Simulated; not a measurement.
**Optical spectrum of Pb2SO (model structure), level by level**

Aim: to see which settings the spectrum of Pb2SO (model structure) depends on, and what each costs. The cell was made here by substitution or stacking, whether or not such a phase is known. It was built so: 1 of the 2 S atoms of the cell replaced by O in the Cmcm structure of PbS.

Calculated with an electronic-structure code; DFT, PBE, plane-wave PAW, default files, scalar-relativistic, independent-particle optical response without local fields.

This is a report of a sequence of runs, with most program output left out.

## (1) Starting point

It takes space group Amm2 (No. 38, orthorhombic). Conventional cell: a = 3.980 Å, b = 3.869 Å, c = 11.145 Å, α = 90.00°, β = 90.00°, γ = 90.00°. Pb has 1 O at 2.50 Å and 4 S at 2.78 Å nearest. Nearest to Pb lie 1 S at 2.50 Å and 4 O at 2.78 Å. Nearest to S lie 5 Pb at 2.50 to 2.78 Å. Nearest to O lie 5 Pb at 2.50 to 2.78 Å. 1 of the 2 S atoms of the cell replaced by O in the Cmcm structure of PbS. Farther neighbours and most contacts between anions are not listed.

## (2) Relaxation

Spectra hang on bond lengths, so the cell is first brought to its minimum.

This step: DFT, PBE, plane-wave PAW, default files, scalar-relativistic, relaxation.

input.yaml reads:

```yaml
crystal:
  lattice:
    - [1.93452174, -5.57238348, 0.0]
    - [1.93452174, 5.57238348, 0.0]
    - [0.0, 0.0, 3.98010946]
  atoms:
    - { symbol: Pb, position: [0.13056335, 0.86943665, 0.25] }
    - { symbol: Pb, position: [0.86943665, 0.13056335, 0.75] }
    - { symbol: S, position: [0.64520291, 0.35479709, 0.75] }
    - { symbol: O, position: [0.35479709, 0.64520291, 0.25] }
kpoints:
  mp_grid: { grid: [6, 6, 6] }
scf:
  occupations: { method: fermi_dirac, width: 0.05 }
hamiltonian:
  xc: pbe
  pseudopotentials: { kind: paw }
output:
  forces: true
  stress: true
relax:
  f_tol: 0.02
  max_steps: 50
  cell: {}
```

On the command line:

```
$ dft run input.yaml --threads 4 --pin off --max-ram 8192MiB --backend cpu --events-out ev --progress --plain --runs-dir out
```

It took 21 s on 4 threads of Intel Xeon 6975P-C (Granite Rapids), shared host; peak memory 0.52 GiB; 75 s of CPU time.

Step by step:

```
step  energy less that of the first step (eV)  largest force component (eV/Å)  pressure (GPa)  volume (Å³)
   1                                   0.0000                          1.4411            4.79        85.81
   2                                  -0.2981                          0.6315           -0.20        91.81
   3                                  -0.2889                          0.9231            0.23        95.76
   4                                  -0.3402                          0.0476            0.28        93.71
   5                                  -0.3404                          0.0363           -0.13        94.67
   6                                  -0.3406                          0.0121           -0.03        94.63
  7*                                  -0.3543                          0.0123            0.18        94.63
   8                                  -0.3544                          0.0124            0.01        95.44
   9                                  -0.3543                          0.0067            0.01        95.71
 10*                                  -0.3554                          0.0067            0.02        95.71
  11                                  -0.3553                          0.0029            0.00        95.82
 12*                                  -0.3554                          0.0029            0.00        95.82
```

Relaxation steps marked * repeat the geometry before them on a plane-wave basis chosen anew for their cell, so energy and pressure can jump there. Relaxation step 3 was tried and not accepted.

The run keeps the 4 symmetry operations that it works with, so distortions that break them were not tested.

```
conventional cell, symmetrised  before   after   change
                         a (Å)   3.980   4.063   +2.1 %
                         b (Å)   3.869   4.000   +3.4 %
                         c (Å)  11.145  11.791   +5.8 %
              volume (Å³/atom)   21.45   23.96  +11.7 %
```

The atoms that moved most (Å, as changes of fractional coordinates times the final cell):

```
atom     dx      dy     dz  length
  O4  0.000   0.218  0.000   0.218
 Pb1  0.000  -0.180  0.000   0.180
 Pb2  0.000  -0.030  0.000   0.030
  S3  0.000  -0.008  0.000   0.008
```

The relaxed structure:

```cif
data_structure
_symmetry_space_group_name_H-M 'P 1'
_symmetry_Int_Tables_number 1
_cell_length_a 6.2257
_cell_length_b 6.2257
_cell_length_c 4.0629
_cell_angle_alpha 90.000
_cell_angle_beta 90.000
_cell_angle_gamma 142.520
_cell_volume 95.82
loop_
_atom_site_label
_atom_site_type_symbol
_atom_site_fract_x
_atom_site_fract_y
_atom_site_fract_z
_atom_site_occupancy
Pb1 Pb 0.14587 0.85413 0.25000 1
Pb2 Pb 0.87195 0.12805 0.75000 1
S3 S 0.64585 0.35415 0.75000 1
O4 O 0.33633 0.66367 0.25000 1
```

The relaxation ends with a largest force component of 0.0029 eV/Å and a pressure of 0.00 GPa.

## (3) Spectrum

The spectrum is a sum over vertical transitions between filled and empty bands at the fixed density, so many empty bands are needed.

This step: DFT, PBE, plane-wave PAW, default files, scalar-relativistic, independent-particle optical response without local fields.

input.yaml reads:

```yaml
crystal:
  lattice:
    - [2.0001379452, -5.8956616211, 0.0]
    - [2.0001379452, 5.8956616211, 0.0]
    - [0.0, 0.0, 4.0628773765]
  atoms:
    - { symbol: Pb, position: [0.1458687429, 0.8541312571, 0.25] }
    - { symbol: Pb, position: [0.8719513102, 0.1280486898, 0.75] }
    - { symbol: S, position: [0.6458543586, 0.3541456414, 0.75] }
    - { symbol: O, position: [0.3363255883, 0.6636744117, 0.25] }
kpoints:
  mp_grid: { grid: [6, 6, 6] }
scf:
  occupations: { method: fixed }
hamiltonian:
  xc: pbe
  pseudopotentials: { kind: paw }
output:
  optics:
    e_range: [0, 22]
    de: 0.05
    sigma: 0.2
    nscf_kmesh: { grid: [8, 8, 8] }
    bands: { spectra_wanted_up_to: 22 }
```

Run time: 76 s. Hardware: 4 threads; peak memory 2.1 GiB.

Numbers from this step:

| Item | Value |
| --- | --- |
| electronic dielectric constant ε∞, mean over x, y and z (by symmetry where fewer were run) | 14.80 |
| absorption onset, first axis (α over 10⁴ cm⁻¹, or the direct gap if that lies higher) | 0.8309 eV |
| main peak of Im epsilon, first axis | 3.113 eV |
| centre of weight of the strongest loss peak in the window | 14.76 eV |
| photocurrent from vertical transitions in a film 500 nm thick on a perfect mirror (two passes), AM1.5G, no front reflection, all carriers collected | 52.66 mA/cm² |
| least direct gap on the mesh | 0.8309 eV |
| bands summed | 73 |
| spectra valid up to | 31.51 eV |
| program's estimate of the k-sum error in Im epsilon | 0.08 % |
| electrons in the f-sum | 34.80 |

The Im ε has structure finer than the step of the table below, so its rows give means over 0.5 eV, whole bins alone (the curve runs from 0 to 22 eV). Peaks (eV: height): E ∥ x 1.25: 11.8, 3.10: 18.6; E ∥ y 1.20: 4.56, 3.85: 16.4; E ∥ z 1.10: 14.5, 3.05: 22.3.

The Im ε by photon energy; means over each step:

```
photon energy (eV)  E ∥ x  E ∥ y  E ∥ z
               0.5  0.532  0.114  0.664
               1.0   7.93   3.13   11.4
               1.5   8.09   2.96   7.77
               2.0   8.61   2.46   8.15
               2.5   12.4   5.20   14.7
               3.0   17.3   11.0   21.3
               3.5   16.1   13.5   15.8
               4.0   11.8   15.0   10.0
               4.5   8.66   12.0   8.08
               5.0   8.02   9.43   7.76
               5.5   6.22   7.63   6.01
               6.0   4.13   5.31   3.81
               6.5   2.63   4.78   3.10
               7.0   2.12   4.37   2.90
               7.5   2.05   3.22   2.10
               8.0   2.29   2.17   2.10
               8.5   2.59   2.03   2.22
               9.0   2.83   2.83   2.64
               9.5   3.06   3.31   2.89
              10.0   2.90   3.25   2.81
              10.5   2.16   2.12   2.13
              11.0   1.93   1.79   1.84
              11.5   1.70   1.54   1.49
              12.0   1.38   1.36   1.34
              12.5   1.10   1.17   1.11
              13.0  0.860  0.974  0.916
              13.5  0.722  0.816  0.790
              14.0  0.590  0.716  0.636
              14.5  0.468  0.529  0.446
              15.0  0.421  0.458  0.386
              15.5  0.389  0.429  0.391
              16.0  0.356  0.362  0.367
              16.5  0.353  0.314  0.317
              17.0  0.346  0.331  0.349
              17.5  0.389  0.374  0.399
              18.0  0.451  0.451  0.474
              18.5  0.516  0.552  0.545
              19.0  0.554  0.556  0.581
              19.5  0.618  0.594  0.641
              20.0  0.659  0.626  0.629
              20.5  0.715  0.695  0.674
              21.0  0.736  0.667  0.664
              21.5  0.639  0.482  0.615
```

## (4) Sum at the mesh points, 8×8×8

Without k·p interpolation the sum runs over the mesh points alone, as most programs do it; it is cheaper and noisier.

input.yaml, as its differences from that of step 3:

```diff
@@ -23,2 +23,3 @@
     nscf_kmesh: { grid: [8, 8, 8] }
+    kdotp_interpolation: "off"
     bands: { spectra_wanted_up_to: 22 }
```

Elapsed: 18 s, on 4 threads; peak memory 1 GiB; 69 s of CPU time.

Read-outs, printed or worked out from the files:

| Item | Value |
| --- | --- |
| electronic dielectric constant ε∞, mean over x, y and z (by symmetry where fewer were run) | 15.02 |
| spectra valid up to | 31.73 eV |
| electrons in the f-sum | 34.81 |

The sum runs over mesh points 0.21 Å⁻¹ apart with no interpolation, so peaks are partly noise of the mesh and static values carry its error.

The Im ε, E ∥ x has structure finer than the step of the table below, so its rows give means over 0.5 eV, whole bins alone (the curve runs from 0 to 22 eV). Peaks (eV: height): base run 1.25: 11.8, 3.10: 18.6; sum at the mesh points, 8×8×8 1.15: 11.9, 2.90: 21.5, 3.50: 20.1.

The runs together, line E ∥ x. The Im ε, E ∥ x by photon energy; means over each step:

```
photon energy (eV)  base run  sum at the mesh points, 8×8×8
               0.5     0.532                          0.825
               1.0      7.93                           9.62
               1.5      8.09                           7.53
               2.0      8.61                           8.83
               2.5      12.4                           10.6
               3.0      17.3                           18.1
               3.5      16.1                           17.6
               4.0      11.8                           11.0
               4.5      8.66                           8.15
               5.0      8.02                           8.21
               5.5      6.22                           6.69
               6.0      4.13                           3.97
               6.5      2.63                           2.51
               7.0      2.12                           2.11
               7.5      2.05                           2.14
               8.0      2.29                           2.13
               8.5      2.59                           2.75
               9.0      2.83                           2.71
               9.5      3.06                           3.13
              10.0      2.90                           3.00
              10.5      2.16                           2.01
              11.0      1.93                           1.92
              11.5      1.70                           1.76
              12.0      1.38                           1.36
              12.5      1.10                           1.16
              13.0     0.860                          0.814
              13.5     0.722                          0.692
              14.0     0.590                          0.589
              14.5     0.468                          0.506
              15.0     0.421                          0.439
              15.5     0.389                          0.369
              16.0     0.356                          0.337
              16.5     0.353                          0.358
              17.0     0.346                          0.363
              17.5     0.389                          0.374
              18.0     0.451                          0.457
              18.5     0.516                          0.511
              19.0     0.554                          0.567
              19.5     0.618                          0.592
              20.0     0.659                          0.668
              20.5     0.715                          0.713
              21.0     0.736                          0.762
              21.5     0.639                          0.595
```

ε∞ goes from 14.8 to 15.0, the least direct gap stays at 0.831 eV and the centre of weight of the strongest loss peak stays at 14.8 eV, in 24 % of the base run's time.

## (5) Norm-conserving files

Norm-conserving potentials need a higher cutoff and treat the core region otherwise than PAW, so they check the potentials.

This step: DFT, PBE, plane waves, norm-conserving files, scalar-relativistic, independent-particle optical response without local fields.

input.yaml, as its differences from that of step 4:

```diff
@@ -16,3 +16,3 @@
   xc: pbe
-  pseudopotentials: { kind: paw }
+  pseudopotentials: { kind: nc }
 output:
@@ -23,3 +23,2 @@
     nscf_kmesh: { grid: [8, 8, 8] }
-    kdotp_interpolation: "off"
     bands: { spectra_wanted_up_to: 22 }
```

Run time: 2.5 min. Hardware: 4 threads; peak memory 3.6 GiB; 9.9 min of CPU time.

This step gave:

- electronic dielectric constant ε∞, mean over x, y and z (by symmetry where fewer were run): 14.73
- absorption onset, first axis (α over 10⁴ cm⁻¹, or the direct gap if that lies higher): 0.8321 eV
- main peak of Im epsilon, first axis: 3.123 eV
- centre of weight of the strongest loss peak in the window: 14.73 eV
- photocurrent from vertical transitions in a film 500 nm thick on a perfect mirror (two passes), AM1.5G, no front reflection, all carriers collected: 52.62 mA/cm²
- least direct gap on the mesh: 0.8321 eV
- spectra valid up to: 31.55 eV
- program's estimate of the k-sum error in Im epsilon: 0.09 %
- electrons in the f-sum: 35.25

The Im ε, E ∥ x has structure finer than the step of the table below, so its rows give means over 1 eV, whole bins alone (the curve runs from 0 to 22 eV). Peaks (eV: height): base run 1.2: 11.8, 3.1: 18.6; norm-conserving files 1.2: 11.7, 3.1: 18.5.

The runs together, line E ∥ x. The Im ε, E ∥ x by photon energy; means over each step:

```
photon energy (eV)  base run  norm-conserving files
                 1      6.71                   6.62
                 2      8.77                   8.70
                 3      16.1                   16.1
                 4      12.0                   12.1
                 5      7.79                   7.81
                 6      4.19                   4.22
                 7      2.17                   2.18
                 8      2.26                   2.26
                 9      2.84                   2.84
                10      2.82                   2.83
                11      1.95                   1.95
                12      1.37                   1.38
                13     0.877                  0.886
                14     0.588                  0.595
                15     0.423                  0.427
                16     0.360                  0.363
                17     0.354                  0.357
                18     0.452                  0.460
                19     0.553                  0.565
                20     0.670                  0.687
                21     0.714                  0.733
```

ε∞ goes from 14.8 to 14.7, the least direct gap hardly moves (0.8309 to 0.8321 eV), the onset hardly moves (0.8309 to 0.8321 eV) and the main peak goes from 3.11 to 3.12 eV, at 2.0 times the base run's time.

(Continued in part 2 of 2.)

[Logs are printed without paths, hosts, clocks, repeated set-up lines and the standing remarks that a program may print on its own settings, such as how far it seeks lower states.]

[Hosts, paths, dates, database ids (printed as entryN), source tags and the programs' standing remarks are cut or masked in the printed files.]
